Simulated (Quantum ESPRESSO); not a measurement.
**CrAgS2: energy against a fixed spin moment**

Wanted: E(M) for CrAgS2 from a parallel start.

Method: LDA with U = 2.1 eV on Cr d (ortho-atomic projectors); plane waves with GBRV 1.5 LDA potentials, no spin-orbit coupling, in Quantum ESPRESSO 7.5.

Report form: the programs' logs are mostly left out.

The database entry behind the starting cell differs from later determinations by our own check (c about 0.3 % short), so it need not match the best structure at ambient conditions.

## 1. The starting structure

The structure is trigonal, space group R3m (No. 160). Conventional cell: a = 3.497 Å, b = 3.497 Å, c = 20.481 Å, α = 90.00°, β = 90.00°, γ = 120.00°. Nearest to Cr lie 6 S at 2.39 to 2.45 Å. Nearest to Ag lie 4 S at 2.36 to 2.71 Å. Nearest to S lie 1 Ag at 2.36 Å and 3 Cr at 2.39 Å. Nearest to S lie 3 Cr at 2.45 Å and 3 Ag at 2.71 Å. Farther neighbours and most contacts between anions are not listed.

The cell comes from the Crystallography Open Database.

## 2. No moment imposed

Contents of pw.in:

```
&CONTROL
  calculation = 'scf'
  prefix = 'pwscf'
  outdir = './tmp'
  pseudo_dir = './pseudo'
  disk_io = 'nowf'
/
&SYSTEM
  ibrav = 0
  nat = 4
  ntyp = 3
  ecutwfc = 40
  ecutrho = 280
  nbnd = 33
  occupations = 'smearing'
  smearing = 'fd'
  degauss = 0.00734986
  nspin = 2
  starting_magnetization(1) = 0.2143
  starting_magnetization(2) = 0
  starting_magnetization(3) = 0
/
&ELECTRONS
  conv_thr = 8d-09
  electron_maxstep = 150
  mixing_beta = 0.3
/
ATOMIC_SPECIES
Cr     51.9961 cr_lda_v1.5.uspp.F.UPF
Ag    107.8682 ag_lda_v1.4.uspp.F.UPF
S      32.0600 s_lda_v1.4.uspp.F.UPF
CELL_PARAMETERS bohr
   3.3045640741    1.9078909577   12.9011602528
  -3.3045640741    1.9078909577   12.9011602528
   0.0000000000   -3.8157819156   12.9011602528
ATOMIC_POSITIONS crystal
Cr      0.0000000000    0.0000000000    0.0000000000
Ag      0.1560000000    0.1560000000    0.1560000000
S       0.2713000000    0.2713000000    0.2713000000
S       0.7341000000    0.7341000000    0.7341000000
K_POINTS automatic
8 8 8 0 0 0
HUBBARD {ortho-atomic}
U Cr-3d 2.1000
```

Launch:

```console
OMP_NUM_THREADS=1 mpirun -n 2 pw.x -nk 2 -in pw.in > pw.out
```

Elapsed: 7.6 min, on 2 MPI ranks of Arm Neoverse V1, shared host; peak memory 0.48 GiB.

Spin moment in the atom's sphere by atom:

```csv
atom,spin moment in the atom's sphere (μB)
Cr1,2.82
Ag2,-0.01
S3,-0.10
S4,-0.06
```

Read from the output:

```
smearing term TS       : 0.002047 eV
magnetization          : 3.001 μB
absolute magnetization : 3.464 μB
final state            : ferromagnetic
```

## 3. Moment fixed at 0 μB

The two spin channels are filled to separate Fermi energies, so that the total moment meets the target. Half of the up one less the down one is the slope dE/dM.

pw.in: that of step 2 with these lines changed.

```diff
@@ -18,5 +18,6 @@
   nspin = 2
-  starting_magnetization(1) = 0.2143
+  starting_magnetization(1) = 0.0107
   starting_magnetization(2) = 0
   starting_magnetization(3) = 0
+  tot_magnetization = 0
 /
```

Wall time 10 min (2 MPI ranks); peak memory 0.49 GiB; 20 min of CPU time.

This step gave:

* magnetization: 0 μB
* absolute magnetization: 0 μB
* half the difference of the two Fermi energies: 0.2 meV
* largest moment: 0 μB

## 4. Moment fixed at 0.675 μB

pw.in: that of step 3 with these lines changed.

```diff
@@ -13,3 +13,3 @@
   ecutrho = 280
-  nbnd = 33
+  nbnd = 34
   occupations = 'smearing'
@@ -18,6 +18,6 @@
   nspin = 2
-  starting_magnetization(1) = 0.0107
+  starting_magnetization(1) = 0.0482
   starting_magnetization(2) = 0
   starting_magnetization(3) = 0
-  tot_magnetization = 0
+  tot_magnetization = 0.675
 /
```

The job ended after 12 min (2 MPI ranks; peak memory 0.49 GiB).

Spin moment in the atom's sphere by atom:

```csv
atom,spin moment in the atom's sphere (μB)
Cr1,0.920
Ag2,-0.036
S3,-0.098
S4,-0.099
```

This step gave:

```
magnetization                                 : 0.675 μB
absolute magnetization                        : 1.331 μB
half the difference of the two Fermi energies : -492.1 meV
```

## 5. Moment fixed at 1.35 μB

pw.in: that of step 4 with these lines changed.

```diff
@@ -18,6 +18,6 @@
   nspin = 2
-  starting_magnetization(1) = 0.0482
+  starting_magnetization(1) = 0.0964
   starting_magnetization(2) = 0
   starting_magnetization(3) = 0
-  tot_magnetization = 0.675
+  tot_magnetization = 1.35
 /
```

The job ended after 10 min (2 MPI ranks; peak memory 0.49 GiB).

Read from the output:

```yaml
magnetization: 1.35 μB
absolute_magnetization: 2.394 μB
half_the_difference_of_the_two_fermi_energies: -809.3 meV
largest_moment: 1.705 μB
```

## 6. A faulty input

As a test, an input with a fault in it is run.

Contents of pw.in:

```
&CONTROL
  calculation = 'scf'
  prefix = 'pwscf'
  outdir = './tmp'
  pseudo_dir = './pseudo'
  disk_io = 'nowf'
/
&SYSTEM
  ibrav = 0
  nat = 4
  ntyp = 3
  ecutwfc = 40
  ecutrho = 280
  nbnd = 33
  occupations = 'smearing'
  smearing = 'fd'
  nspin = 2
  starting_magnetization(1) = 0.2143
  starting_magnetization(2) = 0
  starting_magnetization(3) = 0
/
&ELECTRONS
  conv_thr = 8d-09
  electron_maxstep = 60
  mixing_beta = 0.3
/
ATOMIC_SPECIES
Cr     51.9961 cr_lda_v1.5.uspp.F.UPF
Ag    107.8682 ag_lda_v1.4.uspp.F.UPF
S      32.0600 s_lda_v1.4.uspp.F.UPF
CELL_PARAMETERS angstrom
   1.7487000000    1.0096124157    6.8270000000
  -1.7487000000    1.0096124157    6.8270000000
   0.0000000000   -2.0192248315    6.8270000000
ATOMIC_POSITIONS crystal
Cr      0.0000000000    0.0000000000    0.0000000000
Ag      0.1560000000    0.1560000000    0.1560000000
S       0.2713000000    0.2713000000    0.2713000000
S       0.7341000000    0.7341000000    0.7341000000
K_POINTS automatic
8 8 8 0 0 0
HUBBARD {ortho-atomic}
U Cr-3d 2.1000
```

Wall time 0.5 s (2 MPI ranks); peak memory 0.05 GiB.

The program refused the input before any cycle.

The program's message: “set_occupations (1): smearing requires a value for gaussian broadening (degauss)”

The fault put into the input: smearing without a width.

## 7. E(M)

The runs not shown differ in the target, the start and the number of states alone. The point at 3.00 μB is the free run, entered with slope zero.

The energy over the lowest by total spin moment:

```csv
total spin moment (μB a cell),energy over the lowest (meV a cell)
0.00,2018
0.68,1843
1.35,1394
2.02,793
2.70,195
3.00,0
3.38,236
4.05,927
```

Table of dE/dM by total spin moment:

```csv
total spin moment (μB a cell),dE/dM (meV/μB)
0.00,0.180
0.68,-492
1.35,-809
2.02,-927
2.70,-793
3.00,0
3.38,839
4.05,1181
```

Largest site moment against total spin moment:

```csv
total spin moment (μB a cell),largest site moment (μB)
0.00,2.1e-4
0.68,0.920
1.35,1.71
2.02,2.30
2.70,2.69
3.00,2.82
3.38,2.92
4.05,3.09
```

## 8. What came out

```json
{
  "moment of the free run": "3.00 μB a cell",
  "energy at zero total moment": "2018 meV a cell over the lowest"
}
```

What this shows: At zero total moment the site moments vanish, so the 2018 meV a cell is the energy of forming them, the change of the Hubbard energy included. The points show one minimum alone. The free run has a whole-number moment, and the slope goes from -793 to 839 meV/μB between its neighbours: a kink, as where a spin channel has a gap, so no stiffness is given. The cell holds one seeded atom, so opposed orders, which may lie lower, cannot form in it. Energies are free energies at an electronic temperature of 1160 K, which lowers moments and differences where the moments are itinerant.

[Logs and program files are shortened in this print: banners, set-up blocks, solver, clock and traceback lines can be left out without a mark of their own.]

[Logs are printed without paths, hosts, clocks, repeated set-up lines and the standing remarks that a program may print on its own settings, such as how far it seeks lower states.]

[Hosts, paths, dates, database ids (printed as entryN), source tags and the programs' standing remarks are cut or masked in the printed files.]

[Where a cell is said to come from a database of computed structures, the database is the Materials Project.]
